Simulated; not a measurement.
**Vibrations at H_S in SrAl2S4 (Cccm)**

Which modes are local to H_S in SrAl2S4 (Cccm), and how do they shift with mass?

Calculated with an electronic-structure code; plane-wave PAW DFT, PBEsol; finite-displacement force constants among the atoms nearest to a defect, the others at rest.

### Step 1. Starting point

The cell holds 56 atoms: 8 Sr, 16 Al, 31 S and 1 H. Cell: a = 14.695 Å, b = 11.978 Å, c = 11.937 Å, α = 75.8°, β = 52.2°, γ = 52.0°. It derives from SrAl2S4 (space group Cccm). Nearest the centre at fractional (0.324, 0.676, 0.591): H26 at 0.71 Å, Al13 at 2.27 Å, Al10 at 2.44 Å, S30 at 3.17 Å, Sr6 at 3.22 Å, Sr2 at 3.22 Å, S29 at 3.57 Å, S31 at 3.65 Å. The cell carries charge +1.

The cell's shortest repeat is 11.8 Å.

### Step 2. Vibrational modes, charge +1

Forces under small displacements give the force constants. A mode that lives on the defect needs only the atoms around it, at up to six displacements each.

The 6 atoms nearest to the defect's light atom are displaced in turn, the others stay at rest.

Contents of phon.qp1/input.yaml:

```yaml
crystal:
  lattice:
    - [0.0, 10.36681709, 10.41477452]
    - [5.91708563, 0.0, 10.41477452]
    - [5.91708563, 10.36681709, 0.0]
  atoms:
    - { symbol: Sr, position: [0.37749658433, 0.87581290575, 0.12040525255] }
    - { symbol: Sr, position: [0.37619758285, 0.88432581025, 0.63010653946] }
    - { symbol: Sr, position: [0.87751360201, 0.37334331902, 0.12577858864] }
    - { symbol: Sr, position: [0.87479554641, 0.37586348583, 0.62609242776] }
    - { symbol: Sr, position: [0.12462544661, 0.62296087358, 0.37328651315] }
    - { symbol: Sr, position: [0.11609524272, 0.62426586569, 0.8901962059] }
    - { symbol: Sr, position: [0.62710120228, 0.12294420218, 0.37619461755] }
    - { symbol: Sr, position: [0.6245832976, 0.12564329882, 0.87630690562] }
    - { symbol: Al, position: [0.12119416187, 0.87925228334, 0.11334301599] }
    - { symbol: Al, position: [0.1095486215, 0.89093664722, 0.61125606603] }
    - { symbol: Al, position: [0.61710740588, 0.38334288996, 0.12532044319] }
    - { symbol: Al, position: [0.62315681951, 0.3772879968, 0.61735633085] }
    - { symbol: Al, position: [0.36763180521, 0.63285506316, 0.38187742625] }
    - { symbol: Al, position: [0.38466041763, 0.61578255239, 0.87592732415] }
    - { symbol: Al, position: [0.88490539924, 0.11554708707, 0.37722749013] }
    - { symbol: Al, position: [0.88388294054, 0.11655655221, 0.88197780643] }
    - { symbol: Al, position: [0.37028887857, 0.12962355818, 0.37099391429] }
    - { symbol: Al, position: [0.37274745082, 0.13007255571, 0.86820071385] }
    - { symbol: Al, position: [0.87038691664, 0.62769168818, 0.37058060291] }
    - { symbol: Al, position: [0.87082045786, 0.6301549871, 0.8704648995] }
    - { symbol: Al, position: [0.13142663043, 0.36655838686, 0.13326790955] }
    - { symbol: Al, position: [0.13087747881, 0.3709967111, 0.63261724706] }
    - { symbol: Al, position: [0.62943204064, 0.86957120884, 0.13404645152] }
    - { symbol: Al, position: [0.6338912839, 0.86903037241, 0.63079332821] }
    - { symbol: S, position: [0.32542851611, 0.67501580544, 0.08674220796] }
    - { symbol: H, position: [0.28986388584, 0.71066822437, 0.55647704971] }
    - { symbol: S, position: [0.82357771431, 0.17686344543, 0.09321776685] }
    - { symbol: S, position: [0.82725795657, 0.17319188673, 0.58960986261] }
    - { symbol: S, position: [0.16813141249, 0.83233758817, 0.40282672048] }
    - { symbol: S, position: [0.18149201077, 0.8189459294, 0.89907154822] }
    - { symbol: S, position: [0.67900763006, 0.32144144648, 0.40743218413] }
    - { symbol: S, position: [0.67832680267, 0.32211023681, 0.91202061376] }
    - { symbol: S, position: [0.34353709946, 0.15755654198, 0.07397341441] }
    - { symbol: S, position: [0.34223867056, 0.16086185159, 0.57493312274] }
    - { symbol: S, position: [0.83956671732, 0.65821470995, 0.07760221468] }
    - { symbol: S, position: [0.84288726035, 0.6569196821, 0.5746304551] }
    - { symbol: S, position: [0.15954116473, 0.34005941258, 0.42857249423] }
    - { symbol: S, position: [0.16019501905, 0.33931804556, 0.92771138583] }
    - { symbol: S, position: [0.66114841032, 0.84024173931, 0.42676204146] }
    - { symbol: S, position: [0.66039241136, 0.84090459711, 0.92771604572] }
    - { symbol: S, position: [0.41739610588, 0.91592971349, 0.33705379927] }
    - { symbol: S, position: [0.42065815552, 0.91687518314, 0.83211663614] }
    - { symbol: S, position: [0.9188844017, 0.41452432544, 0.3341471314] }
    - { symbol: S, position: [0.91827107407, 0.4174862389, 0.83360071723] }
    - { symbol: S, position: [0.08536350148, 0.07960938252, 0.16283299636] }
    - { symbol: S, position: [0.08904354011, 0.07493561499, 0.66559754166] }
    - { symbol: S, position: [0.57594096567, 0.5878849642, 0.17873573818] }
    - { symbol: S, position: [0.58324828731, 0.58221476662, 0.66219304566] }
    - { symbol: S, position: [0.08358454667, 0.57978310354, 0.16920752606] }
    - { symbol: S, position: [0.0845204967, 0.58303160428, 0.66994689375] }
    - { symbol: S, position: [0.58294786565, 0.08217468228, 0.16891606484] }
    - { symbol: S, position: [0.58591475503, 0.08157532573, 0.6671046242] }
    - { symbol: S, position: [0.41255496419, 0.42455651371, 0.34213958035] }
    - { symbol: S, position: [0.41823204397, 0.41719590867, 0.82720857423] }
    - { symbol: S, position: [0.92084021326, 0.91509158068, 0.32735867049] }
    - { symbol: S, position: [0.92556411422, 0.91138756506, 0.82907245059] }
  host:
    repeats: [1, 1, 1]
    atoms:
      - { symbol: Sr, position: [0.375, 0.875, 0.125] }
      - { symbol: Sr, position: [0.375, 0.875, 0.625] }
      # ... 54 more atoms of the perfect host
total_charge: 1
basis:
  ecutwfc: 420
  xc_grid: 2
hamiltonian:
  xc: pbesol
kpoints:
  mp_grid: { grid: [1, 1, 1] }
scf:
  occupations: { method: fermi_dirac, width: 0.01 }
  max_iter: 100
output: {}
checkpoint:
  read: "../qp1.relax_smeared.run"
  write: "../phon.qp1.run"
  compress: false
  write_wavefunctions: false
  write_every: 100000
phonons:
  supercell: [1, 1, 1]
  displaced_sites: [9, 12, 25, 28, 45, 55]
```

The run is started by

```
dft run input.yaml --threads 4 --pin off --max-ram 7536MiB --backend cpu --events-out ev --progress --plain --runs-dir out
```

Numbers of over 12 decimals in the logs are rounded to 6 here.

What it wrote:

```text
[... repeated set-up lines and file paths are left out, and long positions are rounded to six places ...]
Engine: dft, aarch64-unknown-linux-gnu
Pseudopotentials: kind: paw
Pseudopotential: Sr, paw, valence charge 10, recommended cutoff 420 eV (normal), Sr.paw
Pseudopotential: Al, paw, valence charge 3, recommended cutoff 420 eV (normal), Al.paw
Pseudopotential: S, paw, valence charge 6, recommended cutoff 420 eV (normal), S.paw
Pseudopotential: H, paw, valence charge 1, recommended cutoff 420 eV (normal), H.paw
Functional definition: PBEsol
  exchange = pbesol_x
  correlation = pbesol_c
Crystal: 56 atoms, lattice volume = 1277.713 Å³
Basis set: ecut = 420 eV, 24919 PW (Γ), exchange–correlation on 200×162×160 points (8 copies of the dense FFT grid, shifted against one another)
Bands: 213, of which v1, the nominal top of the filled ones, is band 157 counted from 1 (156 counted from 0)
Symmetry: 1 space group operations
k-points: 1
Non-local potential: Sr, projectors of the file, l = 0: 3, l = 1: 2, l = 2: 2
Non-local potential: Al, projectors of the file, l = 0: 2, l = 1: 2, l = 2: 1
Non-local potential: S, projectors of the file, l = 0: 2, l = 1: 2, l = 2: 2
Non-local potential: H, projectors of the file, l = 0: 2, l = 1: 1
PAW form: soft (Blöchl's): semilocal exchange-correlation on the pseudo side does not see the compensation charge
PAW frozen core: Sr, regenerated for the run's functional, and the local potential with it (the file was generated under x = pbe(κ = 0.804, μ = 0.219515), c = pbe(β = 0.066725))
PAW frozen core: Al, regenerated for the run's functional, and the local potential with it (the file was generated under x = pbe(κ = 0.804, μ = 0.219515), c = pbe(β = 0.066725))
PAW frozen core: S, regenerated for the run's functional, and the local potential with it (the file was generated under x = pbe(κ = 0.804, μ = 0.219515), c = pbe(β = 0.066725))
PAW one-centre angular grid: Sr, 110 points (default); XC on 64 Gauss nodes
PAW one-centre angular grid: Al, 110 points (default); XC on 64 Gauss nodes
PAW one-centre angular grid: S, 110 points (default); XC on 64 Gauss nodes
PAW one-centre angular grid: H, 110 points (default); XC on 64 Gauss nodes
Initial density: read from a saved state, or passed on in memory by an earlier SCF of this step, an earlier step, the calling program or the single point that the run made first
Initial wavefunctions: those read from a saved state, or passed on in memory by an earlier step or the calling program
Functional: x = pbesol(κ = 0.804, μ = 0.123457), c = pbesol(β = 0.046)
iter 1 solved again at ethr=6.58e-12 eV; its pass at ethr=3.10e-3 eV (dr2=2.06e-8 eV) is discarded
SCF iter   1: F=—  HF=-63863.644910 eV  |F-HF|=—  |Δ(HF+E_count)|=         —  Δρ=8.76e-7  dr2=2.06e-8  ethr=6.58e-12  ⟨swp⟩=3.0  Hψ=593  notcnv=0
preconditioner: auto → Resta (q_TF=auto, 2.159 Å⁻¹)  ε∞=3.5  [insulator: Δε(μ)=3.236 eV  Ē_g=11.361 eV  σ=0.010 eV  W_gap=1.00  n_scr=192 (ndim 8)  ℏωp=17.9 eV  f_vac=0.041  D(μ)=0.00/eV (n_scr^D=0)  ε∞_Penn≈3.5]
SCF iter   2: F=—  HF=-63863.644910 eV  |F-HF|=—  |Δ(HF+E_count)|=   1.25e-8  Δρ=5.37e-7  dr2=8.28e-9  ethr=6.57e-12  ⟨swp⟩=2.0  Hψ=304  notcnv=0
SCF iter   3: F=—  HF=-63863.644910 eV  |F-HF|=—  |Δ(HF+E_count)|=   1.45e-8  Δρ=1.98e-7  dr2=1.58e-9  ethr=2.64e-12  ⟨swp⟩=2.0  Hψ=360  notcnv=0
SCF iter   4: F=-63863.644910 eV  HF=-63863.644910 eV  |F-HF|=7.28e-11  |Δ(HF+E_count)|=   2.81e-9  Δρ=5.10e-8  dr2=5.34e-11  ethr=1.00e-12  ⟨swp⟩=4.0  Hψ=844  notcnv=0
SCF 1 converged in 4 iterations: F = -63863.644910 eV  dr2 = 5.34e-11
[...]
SCF 2 converged in 7 iterations: F = -63863.644887 eV  dr2 = 3.70e-12
[...]
SCF 3 converged in 6 iterations: F = -63863.644880 eV  dr2 = 1.47e-12
[...]
SCF 4 converged in 7 iterations: F = -63863.644897 eV  dr2 = 3.54e-12
[...]
SCF 5 converged in 6 iterations: F = -63863.644901 eV  dr2 = 1.43e-12
[...]
SCF 6 converged in 8 iterations: F = -63863.644870 eV  dr2 = 1.37e-12
[...]
SCF 7 converged in 6 iterations: F = -63863.644867 eV  dr2 = 1.52e-12
[...]
SCF 8 converged in 8 iterations: F = -63863.644872 eV  dr2 = 2.20e-12
[...]
SCF 9 converged in 6 iterations: F = -63863.644847 eV  dr2 = 1.41e-12
[...]
SCF 10 converged in 8 iterations: F = -63863.644877 eV  dr2 = 5.56e-13
[...]
SCF 11 converged in 6 iterations: F = -63863.644894 eV  dr2 = 1.77e-12
[...]
SCF 12 converged in 8 iterations: F = -63863.644873 eV  dr2 = 1.69e-12
[...]
SCF 13 converged in 6 iterations: F = -63863.644872 eV  dr2 = 1.32e-12
[...]
SCF 14 converged in 7 iterations: F = -63863.644878 eV  dr2 = 3.17e-12
[...]
SCF 33 converged in 6 iterations: F = -63863.644880 eV  dr2 = 1.38e-12
[...]
SCF 34 converged in 7 iterations: F = -63863.644897 eV  dr2 = 3.51e-12
[...]
SCF 35 converged in 6 iterations: F = -63863.644902 eV  dr2 = 1.46e-12
[...]
SCF 36 converged in 8 iterations: F = -63863.644866 eV  dr2 = 1.43e-12
[...]
SCF 37 converged in 6 iterations: F = -63863.644872 eV  dr2 = 1.66e-12
SCF converged after 4 iterations
Free energy (F): -63863.644910 eV
Harris-Foulkes:  -63863.644910 eV  (|F-HF|=7.28e-11)
Internal energy: -63863.644910 eV  (E = F + TS)
E sigma→0 (E₀):  -63863.644910 eV
Fermi energy:    5.945531 eV
--- Per-component energies (eV) ---
  E_band       = -1020.780815
  E_kinetic    = 5674.811925
  E_local      = -10426.244156  (includes V_loc(G=0)·N_el)
  E_nonlocal   = 2672.550426
  E_hartree    = 3049.011351
  E_xc         = -5003.147795
  E_vxc        = -4492.826381  (∫ρ·V_xc dr)
  E_paw        = -46542.884092  (= ΣΔE_a)
  E_vpaw       = -547.094096  (= ΣTr[D̂ρ^β])
  E_aug_tail   = -0.001149  (compensation charges beyond the density's cutoff)
  E_ewald      = -13291.042853
  E_core_change = 3.301432  (= ΣΔE_core)
  E_smearing   = -0.000000  (= −TS)
  E_closure    = -0.000000  (closes the sum)
  E_deformation_potential = 12.131267  (in the stress; not in F)
  Σ components = -63863.644910   (vs F -63863.644910, Δ=0.00e0)
--- Forces (eV/Å), atoms counted from 1 ---
  atom   1  Sr    -0.00069253    -0.00144756     0.00015117
  atom   2  Sr     0.00142049     0.00013978     0.00032079
  [... 3 atoms left out ...]
  atom   6  Sr     0.00136149     0.00068882    -0.00022366
  [... 3 atoms left out ...]
  atom  10  Al     0.00496819    -0.00351009     0.00008294
  [... 2 atoms left out ...]
  atom  13  Al    -0.00350258    -0.00757851    -0.00004180
  [... 12 atoms left out ...]
  atom  26  H     -0.00134396     0.00581311    -0.00049800
  [... 2 atoms left out ...]
  atom  29  S     -0.00010285     0.00305441    -0.00026608
  atom  30  S     -0.00146984     0.00027536     0.00029744
  atom  31  S      0.00194442    -0.00231520     0.00012971
  [... 14 atoms left out ...]
  atom  46  S      0.00132566    -0.00079443     0.00055514
  [... 9 atoms left out ...]
  atom  56  S      0.00137436    -0.00097076    -0.00131873
  max |Σ_I F_I| component: 5.46e-6 eV/Å
--- Band table (eV) ---
  k-point 0: bands = ["-29.3211", "-29.3209", "-29.1534", "-29.1532", [... 205 left out ...] "10.5229", "10.5296", "10.5962", "10.6208"]
--- Phonons: 36 displaced members + reference (amplitude 0.0025 Å, Σ member SCF iterations 240) ---
  symmetry images taken by strict's conditions (phonons.symmetry_images: auto; settled by no image being taken that strict refuses)
  force constants formed among 6 of 56 sites (Al 9, Al 12, H 25, S 28, S 45, S 55); the other 50 at rest. The modes move the named sites alone.
  the frequencies, the zero-point energy and the sums are of the block with the acoustic sum rule laid on its rows. Row sums over every site: 3.9e-4 eV/Å² at the most
  transpose residual: 4.3e-5 eV/Å²
  largest component of a force at the reference: 7.6e-3 eV/Å on a named site, 3.3e-3 eV/Å on a site at rest
  frequencies among the named sites at Γ of the cell (cm⁻¹): 107.14 115.21 142.81 154.44 176.32 176.54 197.59 270.51 285.30 335.35 335.75 384.25 421.67 442.77 523.66 621.46 951.47 1207.25
  unstable modes among the named sites: 0
  frequencies as built, with no sum rule (cm⁻¹): 107.14 115.21 142.81 154.44 176.32 176.54 197.59 270.51 285.30 335.35 335.75 384.25 421.67 442.77 523.66 621.54 951.45 1207.26
  zero-point energy: 0.424615 eV/cell   skipped modes (ω ≤ 0): 0
  not written: the harmonic force-constant file, the file of eigenvectors (these modes' are written with the force constants), the density of states and the dispersion, which are of every site
```

Elapsed: 3.9 min, on 4 threads of Arm Neoverse V1, shared host; peak memory 1.4 GiB; 15 min of CPU time.

Reading the cycles: dr2 is the Hartree energy of the density residual (eV), the measure of convergence; HF is the Harris–Foulkes estimate of the energy, which meets the free energy F at convergence.

Frequencies (cm⁻¹): 107, 115, 143, 154, 176, 177, 198, 271, 285, 335, 336, 384, 422, 443, 524, 621, 951, 1207.

The highest modes, neighbours within 0.3 cm⁻¹ together, with the atoms that hold the largest share of the mass-weighted motion:

| mode (cm⁻¹) | modes | mostly on | share |
| --- | --- | --- | --- |
| 1207 | 1 | H26 | 0.98 |
| 951 | 1 | H26 | 0.99 |
| 621 | 1 | H26 | 0.94 |
| 524 | 1 | Al10 | 0.60 |
| 443 | 1 | Al10 | 0.54 |
| 422 | 1 | Al13 | 0.58 |
| 384 | 1 | 3 S atoms | 0.55 |
| 336 | 1 | 3 S atoms | 0.76 |
| 335 | 1 | Al13 | 0.96 |
| 285 | 1 | 3 S atoms | 0.77 |
| 271 | 1 | 2 S atoms | 0.98 |
| 198 | 1 | 3 S atoms | 0.83 |

Displacements in the mode at 1207 cm⁻¹, the longest set to 1:

| atom | x | y | z |
| --- | --- | --- | --- |
| H26 | -0.51 | -0.86 | 0.00 |
| Al13 | 0.02 | 0.02 | 0.00 |

The same force constants with one atom's mass changed (harmonic; one of equivalent atoms and modes; a selection: the three modes with most weight on each atom were tried, and rows pass where the shift fits the atom's share). 0.113 u is the muon, whose zero-point motion makes the harmonic value poor.

| atom | mass (u) | new mass (u) | mode (cm⁻¹) | with the new mass (cm⁻¹) | old over new |
| --- | --- | --- | --- | --- | --- |
| H26 | 1.008 | 0.113 | 1207 | 3569 | 0.338 |
| H26 | 1.008 | 0.113 | 952 | 2821 | 0.337 |
| H26 | 1.008 | 2.014 | 1207 | 863 | 1.399 |
| H26 | 1.008 | 2.014 | 952 | 678 | 1.402 |
| H26 | 1.008 | 2.014 | 622 | 469 | 1.324 |
| H26 | 1.008 | 3.016 | 1207 | 713 | 1.693 |
| H26 | 1.008 | 3.016 | 952 | 561 | 1.696 |
| S29 | 32.060 | 33.968 | 384 | 381 | 1.009 |
| S46 | 32.060 | 33.968 | 270 | 266 | 1.016 |
| S46 | 32.060 | 33.968 | 198 | 196 | 1.010 |
| S29 | 32.060 | 33.968 | 176 | 172 | 1.023 |
| S46 | 32.060 | 33.968 | 154 | 152 | 1.013 |
| S29 | 32.060 | 33.968 | 143 | 141 | 1.011 |

### Step 3. What came out

| Item | Value |
| --- | --- |
| atoms displaced | 6 |
| highest modes | 1207, 951, 621, 524 cm⁻¹ |
| highest mode lies on | H26, share 0.98 |

The highest mode among the displaced atoms lies at 1207 cm⁻¹, with a share of 0.98 on H26. More than 3 % above the host's highest zone-centre mode (512 cm⁻¹, from a linear-response run of the host's unit cell, which may be at another functional or a lower cutoff, so it is good to some per cent) lie 1207 cm⁻¹ (H26), 951 cm⁻¹ (H26), 621 cm⁻¹ (H26). A mode above the host's spectrum can't spread into the crystal, and holding atoms can only lower the highest mode, so that one is local unless the host has higher modes off the zone centre. In the relaxed cell the nearest neighbours of H26 are Al13 at 1.80 Å, Al10 at 1.90 Å and S29 at 2.86 Å. Deuterium moves the 1207 cm⁻¹ mode to 863 cm⁻¹, a ratio of 1.399 against √2 = 1.414 for a hydrogen on a fixed wall. Limits: harmonic modes at zero temperature, the far atoms held, one cell of 56 atoms sampled at the zone centre, and PBEsol's own bond lengths, which move frequencies by a few per cent.

[Logs are printed without paths, hosts, clocks, repeated set-up lines and the standing remarks that a program may print on its own settings, such as how far it seeks lower states.]

[Hosts, paths, dates, database ids (printed as entryN), source tags and the programs' standing remarks are cut or masked in the printed files.]

[For some hosts the program warned that the k-mesh of the response run may be too coarse for force constants and the static dielectric constant; such warnings are not shown here.]
